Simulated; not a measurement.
# Polarisability and absorbance of two-dimensional TaVTe2N2 (model structure), part 2 of 2

Wanted: the polarisability per area and the absorbance of a TaVTe2N2 (model structure) sheet. The structure is a model built here, which may or may not match a known phase.

DFT, PBE+U, plane-wave PAW, default files, scalar-relativistic, independent-particle optical response without local fields.

So far: Set-up; Relaxation.

## Step 3: Ground state and bands

First the ground state: is it a metal or has it a gap?

This step: DFT, PBE+U, plane-wave PAW, default files, scalar-relativistic, ground state.

Contents of input.yaml:

```yaml
crystal:
  lattice:
    - [3.5247432734, 0.0, 0.0]
    - [0.0, 3.5247432734, 0.0]
    - [0.0, 0.0, 35.011289488]
  atoms:
    - { symbol: Ta, position: [0.0, 0.0, 0.2816313447] }
    - { symbol: Te, position: [0.5, 0.5, 0.2238986289] }
    - { symbol: Te, position: [0.0, 0.0, 0.3984397868] }
    - { symbol: V, position: [0.5, 0.5, 0.3386889362], spin: 2.0 }
    - { symbol: "N", position: [0.5, 0.0, 0.3092757908] }
    - { symbol: "N", position: [0.0, 0.5, 0.3092757908] }
  periodic: [true, true, false]
magnetization:
  spin_polarized: true
kpoints:
  mp_grid: { grid: [8, 8, 1] }
  band_path:
    path: [[0.5, 0.5, 0.0], [0.0, 0.0, 0.0], [0.0, 0.5, 0.0], [0.5, 0.5, 0.0]]
    npoints: 20
scf:
  occupations: { method: fermi_dirac, width: 0.05 }
  n_extra_bands: 10
hamiltonian:
  xc: pbe
  pseudopotentials: { kind: paw }
  hubbard: [{ species: V, l: d, u_eff: 3.25 }]
output:
  forces: true
  stress: true
  populations: true
  write_bands: true
  write_density: true
  write_potential: true
  elf: true
  volumetric_format: npy
```

Launch:

```
> dft run input.yaml --threads 4 --pin off --max-ram 8192MiB --backend cpu --events-out ev --progress --plain --runs-dir out
```

Numbers of over 12 decimals in the logs are rounded to 6 here.

The program printed:

```text
[...]
Crystal: 6 atoms, lattice volume = 447.528 Å³
Basis set: ecut = 420 eV, 8709 PW (Γ), exchange–correlation on 48×48×486 points (8 copies of the dense FFT grid, shifted against one another)
Bands: 44, of which v1, the nominal top of the filled ones, is band 34 counted from 1 (33 counted from 0)
Symmetry: 8 space group operations
[...]
k-points: 15 of 64
[...]
Starting moments: Σ|m| = 2 μB on 1 of 6 sites
[...]
SCF iter   1: F=—  HF=-27579.393899 eV  |F-HF|=—  |Δ(HF+E_count)|=         —  Δρ=3.52e-2 (↑3.34e-2 ↓3.52e-2)  dr2=4.09e1  dr2_m=1.63e-1  M=2.137 μB ∫|m|=2.704 μB  β_m=1.00  ethr=3.10e-3  ⟨swp⟩=16.3  Hψ=8964  notcnv=0
[...]
SCF iter  27: F=-27572.467231 eV  HF=-27572.467231 eV  |F-HF|=6.52e-8  |Δ(HF+E_count)|=  4.37e-10  Δρ=1.23e-6 (↑1.23e-6 ↓4.04e-7)  dr2=6.84e-8  dr2_m=1.04e-9  M=1.753 μB ∫|m|=2.471 μB  ethr=5.47e-11  ⟨swp⟩=11.0  Hψ=9615  notcnv=0
SCF 1 converged in 27 iterations: F = -27572.467231 eV  dr2 = 6.84e-8
[...]
WARN: The output density's exchange-correlation potential varies sharply where the density is thin. Do not read a vacuum level from v_tot or v_xc, or from such a field of the output density. On a cell that repeats whose density bears no net charge and no dipole along the vacuum's axis use v_es (v_loc + v_h of the components); under efield.dipole_correction with no amplitude use v_es + v_field, which holds any externa [...]
NSCF: frozen V_eff on 61 k-points
SCF converged after 27 iterations
Magnetization: 1.7526 μB (34.8763 up, 33.1237 down)
Absolute magnetization: 2.4718 μB (∫|ρ↑−ρ↓|, with the PAW one-centre terms)
[...]
Per-site moments (μB) at R_I (Å): [(0.038033, 0.829394), (0.014633, 1.323704), (-0.150402, 1.342254), (1.523751, 0.841988), (-0.070731, 0.829394), (-0.070731, 0.829394)]
Free energy (F): -27572.467231 eV
[...]
Internal energy: -27572.439512 eV  (E = F + TS)
E sigma→0 (E₀):  -27572.453371 eV
Entropy (-TS):   -0.027718 eV (-4.620 meV/atom)
Fermi energy:    -5.172341 eV
[...]
--- Forces (eV/Å), atoms counted from 1 ---
  atom   1  Ta     0.00000000    -0.00000000     0.00357802
  atom   2  Te    -0.00000000    -0.00000000    -0.00599226
  atom   3  Te    -0.00000000     0.00000000    -0.00109478
  atom   4  V      0.00000000     0.00000000     0.01546597
  atom   5  N      0.00000000    -0.00000000    -0.00602380
  atom   6  N     -0.00000000    -0.00000000    -0.00602380
  max |Σ_I F_I| component: 9.06e-5 eV/Å
--- 2D stress c σ (N/m, compression-positive) ---
        0.040431       0.000000       0.000000
        0.000000       0.040431       0.000000
        0.000000       0.000000       0.000000
  P = ½ c Tr σ = 0.0404 N/m
--- Band table (eV; the first three rows and the last of 30) ---
  k-point 0 ↑: bands = [... 30 lower, -6.7940, -6.1630, -4.7919, -4.7919, -4.3117, -4.3117, -3.4929, -3.0804, ... 6 higher]
  k-point 1 ↑: bands = [... 30 lower, -6.4426, -6.3115, -5.9755, -5.2070, -4.7378, -4.2466, -3.3026, -2.6398, ... 6 higher]
  k-point 2 ↑: bands = [... 30 lower, -6.8877, -6.3080, -6.2720, -5.7957, -4.5818, -3.9795, -3.0046, -2.9989, ... 6 higher]
  k-point 14 ↓: bands = [... 30 lower, -7.1398, -6.0693, -5.9599, -5.7520, -4.4969, -3.0427, -3.0427, -2.9041, ... 6 higher]
  the weakly bound empty levels are not read free of the cell's end (hubbard_term)
Occupation matrices written to <dir>
--- Löwdin populations: 6 sites ---
  site symbol       q [e]    m [muB]
     0     Ta     11.8991     0.0941
     1     Te     16.1954     0.0164
     2     Te     16.2157    -0.2196
     3      V     11.9811     2.0496
     4      N      5.7294    -0.1005
     5      N      5.7294    -0.1005
  spilling = 0.003675 (of n_electrons = 68.000000)
```

It took 64 s on 4 threads of Intel Xeon Platinum 8559C (Emerald Rapids), shared host; peak memory 2.1 GiB; 3.3 min of CPU time.

Read-outs, printed or worked out from the files:

* free energy: -27572.4672 eV
* Fermi energy: -5.172 eV
* magnetization: 1.753 μB
* absolute magnetization: 2.472 μB
* site moments: 0.03803, 0.01463, -0.1504, 1.524, -0.07073, -0.07073 μB
* electrons: 68
* symmetry operations: 8
* gap on the path: 0 eV

There are states at the Fermi level within the smearing, so the occupations stay smeared and the carriers get a Drude term. The cell is left with forces up to 0.02 eV/Å after its relaxation.

Both spins together. Electronic bands along the path, in eV, zero at the Fermi level; # counts the bands kept:

| point | #25 | #26 | #27 | #28 | #29 | #30 | #31 | #32 |
| --- | --- | --- | --- | --- | --- | --- | --- | --- |
| M | -1.32 | -0.90 | -0.82 | -0.79 | -0.58 | 0.42 | 0.68 | 0.84 |
| halfway | -1.36 | -1.22 | -0.78 | -0.74 | -0.68 | -0.39 | 1.63 | 1.76 |
| Γ | 0.46 | 0.46 | 0.80 | 0.80 | 0.86 | 0.86 | 1.43 | 1.68 |
| halfway | -0.95 | -0.62 | 0.59 | 0.67 | 1.12 | 1.19 | 2.17 | 2.17 |
| X | -1.06 | -0.82 | 0.65 | 0.90 | 1.49 | 1.79 | 1.99 | 2.04 |
| halfway | -1.26 | -1.19 | -1.10 | -1.02 | -0.96 | 0.01 | 1.04 | 1.08 |
| M | -1.32 | -0.90 | -0.82 | -0.79 | -0.58 | 0.42 | 0.68 | 0.84 |

Spin density in the ca plane at fractional y = 0.000, with atoms of Ta and Te and N within 0.2 Å of it.

Values in units of 1e-2 e/Å³, 5 rows by 16 columns, each cell a mean:
```
 0.0  0.0  0.0  0.2  1.3  1.3  0.2 -0.5 -1.9 -1.0 -1.3 -0.1  0.0  0.0  0.0  0.0
 0.0  0.0  0.0  0.1  0.3  0.7 -1.2  0.1 -0.7 -0.8 -0.4  0.0  0.0  0.0  0.0  0.0
 0.0  0.0  0.0  0.0  0.2 -0.2 -4.9  0.0 -0.1 -0.3 -0.1  0.0  0.0  0.0  0.0  0.0
 0.0  0.0  0.0  0.1  0.5  0.9 -0.5  0.0 -1.1 -1.0 -0.6 -0.1  0.0  0.0  0.0  0.0
 0.0  0.0  0.0  0.3  1.6  1.5  0.3 -0.7 -2.1 -1.0 -1.5 -0.1  0.0  0.0  0.0  0.0
```

Valence density in the ca plane at fractional y = 0.000, with atoms of Ta and Te and N within 0.2 Å of it. It is the smooth field of the valence electrons, not physical close to the nuclei.

Values in units of 1e0 e/Å³, 5 rows by 16 columns, each cell a mean:
```
0.0 0.0 0.0 0.0 0.0 0.0 0.0 0.1 1.6 3.0 0.3 0.1 1.4 5.8 0.4 0.0
0.0 0.0 0.0 0.0 0.0 0.0 0.1 0.1 0.2 1.1 1.3 0.1 0.2 0.4 0.1 0.0
0.0 0.0 0.0 0.0 0.0 0.0 0.1 0.1 0.1 1.5 2.5 0.2 0.1 0.1 0.0 0.0
0.0 0.0 0.0 0.0 0.0 0.0 0.0 0.1 0.4 1.2 0.8 0.1 0.4 0.8 0.2 0.0
0.0 0.0 0.0 0.0 0.0 0.0 0.0 0.1 2.1 3.5 0.3 0.1 2.1 8.8 0.5 0.0
```

## Step 4: Spectrum

The spectrum is a sum over vertical transitions between filled and empty bands at the fixed density, so many empty bands are needed.

This step: DFT, PBE+U, plane-wave PAW, default files, scalar-relativistic, independent-particle optical response without local fields.

input.yaml, the sections that differ from step 3:

```yaml
kpoints:
  mp_grid: { grid: [10, 10, 1] }
scf:
  occupations: { method: fermi_dirac, width: 0.1 }
output:
  optics:
    e_range: [0, 10]
    de: 0.05
    sigma: 0.1
    drude_damping: 0.1
    nscf_kmesh: { grid: [14, 14, 1] }
    bands: { spectra_wanted_up_to: 10 }
# crystal, magnetization, hamiltonian: as in step 3
```

The program printed:

```text
[...]
Crystal: 6 atoms, lattice volume = 447.528 Å³
Basis set: ecut = 420 eV, 8709 PW (Γ)
Bands: 42, of which v1, the nominal top of the filled ones, is band 34 counted from 1 (33 counted from 0)
Symmetry: 8 space group operations
[...]
k-points: 21 of 100
[...]
Starting moments: Σ|m| = 2 μB on 1 of 6 sites
[...]
SCF iter   1: F=—  HF=-27579.460454 eV  |F-HF|=—  |Δ(HF+E_count)|=         —  Δρ=3.52e-2 (↑3.34e-2 ↓3.52e-2)  dr2=4.12e1  dr2_m=1.67e-1  M=2.111 μB ∫|m|=2.759 μB  β_m=1.00  ethr=3.10e-3  ⟨swp⟩=12.5  Hψ=10611  notcnv=0
[...]
SCF iter  30: F=-27572.524223 eV  HF=-27572.524223 eV  |F-HF|=2.18e-11  |Δ(HF+E_count)|=  6.55e-11  Δρ=2.47e-8 (↑2.47e-8 ↓1.14e-8)  dr2=7.29e-12  dr2_m=1.00e-12  M=1.760 μB ∫|m|=2.453 μB  ethr=1.00e-12  ⟨swp⟩=10.0  Hψ=8141  notcnv=0
SCF 1 converged in 30 iterations: F = -27572.524223 eV  dr2 = 7.29e-12
[...]
WARN: output.optics: on 2 of the rows wanted, those up to 10.000 eV, the energy-loss function is not bounded in the bands left out, and is left empty along some axis. In full: what the bands over the 99 summed would add to eps1, eps2 and the energy-loss function is held between a lower and an upper bound (8 Lanczos steps). eps1, eps2 and their loss function (loss_summed_bands) are given on every row as the summed ban [...]
SCF converged after 30 iterations
Magnetization: 1.7595 μB (34.8798 up, 33.1202 down)
Absolute magnetization: 2.4539 μB (∫|ρ↑−ρ↓|, with the PAW one-centre terms)
[...]
Per-site moments (μB) at R_I (Å): [(0.038324, 0.829394), (-0.000552813, 1.323704), (-0.139151, 1.342254), (1.529876, 0.841988), (-0.070457, 0.829394), (-0.070457, 0.829394)]
Free energy (F): -27572.524223 eV
[...]
Internal energy: -27572.451540 eV  (E = F + TS)
E sigma→0 (E₀):  -27572.487882 eV
Entropy (-TS):   -0.072683 eV (-12.114 meV/atom)
Fermi energy:    -5.105462 eV
[...]
--- Band table (eV; the first three rows and the last of 42) ---
  k-point 0 ↑: bands = [... 30 lower, -6.7825, -6.1679, -4.8243, -4.8243, -4.2863, -4.2863, -3.5253, -3.1215, ... 4 higher]
  k-point 1 ↑: bands = [... 30 lower, -6.4957, -6.2430, -5.6952, -4.9282, -4.7866, -4.2543, -3.3856, -2.7542, ... 4 higher]
  k-point 2 ↑: bands = [... 30 lower, -6.7266, -6.3412, -6.3374, -5.6710, -4.6746, -4.0920, -3.1291, -2.7480, ... 4 higher]
  k-point 20 ↓: bands = [... 30 lower, -7.1391, -6.0597, -6.0349, -5.6812, -4.5550, -3.1007, -3.1007, -2.8278, ... 4 higher]
  the weakly bound empty levels are not read free of the cell's end (hubbard_term)
Occupation matrices written to <dir>
```

It took 8.5 min on 4 threads; peak memory 4.3 GiB; 20 min of CPU time.

This step gave:

| Quantity | Value |
| --- | --- |
| magnetization | 1.760 μB |
| absolute magnetization | 2.454 μB |
| site moments | 0.03832, -5.53e-4, -0.1392, 1.530, -0.07046, -0.07046 μB |
| strongest absorbance peak | 4.394 eV |
| peak absorbance | 19.39 % |
| bands summed | 99 |
| spectra valid up to | 17.88 eV |
| program's estimate of the k-sum error in Im epsilon | 0.11 % |
| electrons in the f-sum | 37.77 |

Table of absorbance of the free sheet, E ∥ x or y by photon energy; read off at these points:

| photon energy (eV) | absorbance of the free sheet, E ∥ x or y (%) |
| --- | --- |
| 0.500 | 8.53 |
| 0.750 | 4.89 |
| 1.000 | 4.54 |
| 1.250 | 7.57 |
| 1.500 | 6.50 |
| 1.750 | 6.63 |
| 2.000 | 8.06 |
| 2.250 | 7.86 |
| 2.500 | 7.71 |
| 2.750 | 9.88 |
| 3.000 | 15.9 |
| 3.100 | 18.3 |
| 3.250 | 16.9 |
| 3.450 | 18.0 |
| 3.500 | 17.1 |
| 3.750 | 15.8 |
| 4.000 | 15.4 |
| 4.250 | 18.1 |
| 4.400 | 19.4 |
| 4.500 | 18.7 |
| 4.750 | 17.8 |
| 5.000 | 16.1 |
| 5.250 | 14.5 |
| 5.500 | 13.3 |
| 5.750 | 12.7 |
| 6.000 | 14.7 |
| 6.250 | 14.0 |
| 6.500 | 12.9 |
| 6.750 | 12.7 |
| 7.000 | 13.5 |
| 7.250 | 16.1 |
| 7.400 | 16.2 |
| 7.500 | 15.7 |
| 7.750 | 14.1 |
| 8.000 | 14.1 |
| 8.250 | 13.9 |
| 8.500 | 15.6 |
| 8.600 | 16.0 |
| 8.750 | 14.3 |
| 9.000 | 13.2 |
| 9.250 | 13.9 |
| 9.500 | 12.6 |
| 9.750 | 11.2 |
| 10.000 | 9.91 |

The Im polarisability per area, E ∥ x or y has structure finer than the step of the table below, so its rows give means over 0.25 eV, whole bins alone (the curve runs from 0.3 to 10 eV). Peaks (eV: height): 1.300: 10.9, 3.100: 11.5, 4.350: 8.73.

The Im polarisability per area, E ∥ x or y by photon energy; means over each step:

| photon energy (eV) | Im polarisability per area, E ∥ x or y (Å) |
| --- | --- |
| 0.50 | 35.4 |
| 0.75 | 11.6 |
| 1.00 | 7.69 |
| 1.25 | 9.70 |
| 1.50 | 7.67 |
| 1.75 | 6.54 |
| 2.00 | 6.89 |
| 2.25 | 5.98 |
| 2.50 | 5.39 |
| 2.75 | 6.24 |
| 3.00 | 9.53 |
| 3.25 | 10.2 |
| 3.50 | 9.15 |
| 3.75 | 7.84 |
| 4.00 | 7.36 |
| 4.25 | 8.18 |
| 4.50 | 8.20 |
| 4.75 | 7.22 |
| 5.00 | 6.06 |
| 5.25 | 5.13 |
| 5.50 | 4.50 |
| 5.75 | 4.08 |
| 6.00 | 4.38 |
| 6.25 | 4.16 |
| 6.50 | 3.63 |
| 6.75 | 3.36 |
| 7.00 | 3.58 |
| 7.25 | 4.14 |
| 7.50 | 3.90 |
| 7.75 | 3.38 |
| 8.00 | 3.23 |
| 8.25 | 3.14 |
| 8.50 | 3.43 |
| 8.75 | 3.06 |
| 9.00 | 2.72 |
| 9.25 | 2.75 |
| 9.50 | 2.40 |
| 9.75 | 2.08 |

The Re polarisability per area, E ∥ x or y by photon energy:

photon energy (eV), Re polarisability per area, E ∥ x or y (Å) and a bar from the least value:
```
     0.50       -110 
     0.75        -44 #################
     1.00        -19 ########################
     1.25         -9 ##########################
     1.50         -7 ###########################
     1.75         -3 ############################
     2.00         -1 ############################
     2.25         -1 ############################
     2.50          2 #############################
     2.75          3 #############################
     3.00          5 ##############################
     3.25          1 #############################
     3.50         -1 ############################
     3.75          0 #############################
     4.00          0 #############################
     4.25          0 #############################
     4.50         -2 ############################
     4.75         -3 ############################
     5.00         -3 ############################
     5.25         -3 ############################
     5.50         -2 ############################
     5.75         -2 ############################
     6.00         -1 ############################
     6.25         -2 ############################
     6.50         -2 ############################
     6.75         -1 ############################
     7.00         -1 ############################
     7.25         -1 ############################
     7.50         -2 ############################
     7.75         -2 ############################
     8.00         -2 ############################
     8.25         -2 ############################
     8.50         -2 ############################
     8.75         -3 ############################
     9.00         -2 ############################
     9.25         -2 ############################
     9.50         -3 ############################
     9.75         -2 ############################
    10.00         -3 ############################
```

## Step 5: Results

```
gap on the path           : 0 eV
strongest absorbance peak : 4.39 eV
peak absorbance           : 19.4 %
```

At this level (PBE+U, independent particles) the TaVTe2N2 sheet is metallic or nearly so and absorbs 7.9 % of green light at normal incidence. In the base run the highest peak of the absorbance, the carriers’ rise at the lowest energies apart, is 19.4 % of normally incident light, at 4.39 eV (E ∥ x, up to 10 eV). The carriers' damping of 0.1 eV is typed, not computed; it shapes the response at the lowest energies. Spin-orbit coupling is left out although heavy atoms are present. The magnetic state comes from one start and need not be the lowest. In the base run the cell is 36.0 Å high, and the in-plane polarisability is (ε − 1) times that height over 4π; a run in another cell uses its own height. The Fermi-Dirac width of 0.1 eV acts as an electron temperature of 1200 K in the carriers' term. Besides steps told in other documents, this task had 2 steps that ran out of time; those not told in a step above aren't shown.

[Logs are printed without paths, hosts, clocks, repeated set-up lines and the standing remarks that a program may print on its own settings, such as how far it seeks lower states.]

[Hosts, paths, dates, database ids (printed as entryN), source tags and the programs' standing remarks are cut or masked in the printed files.]
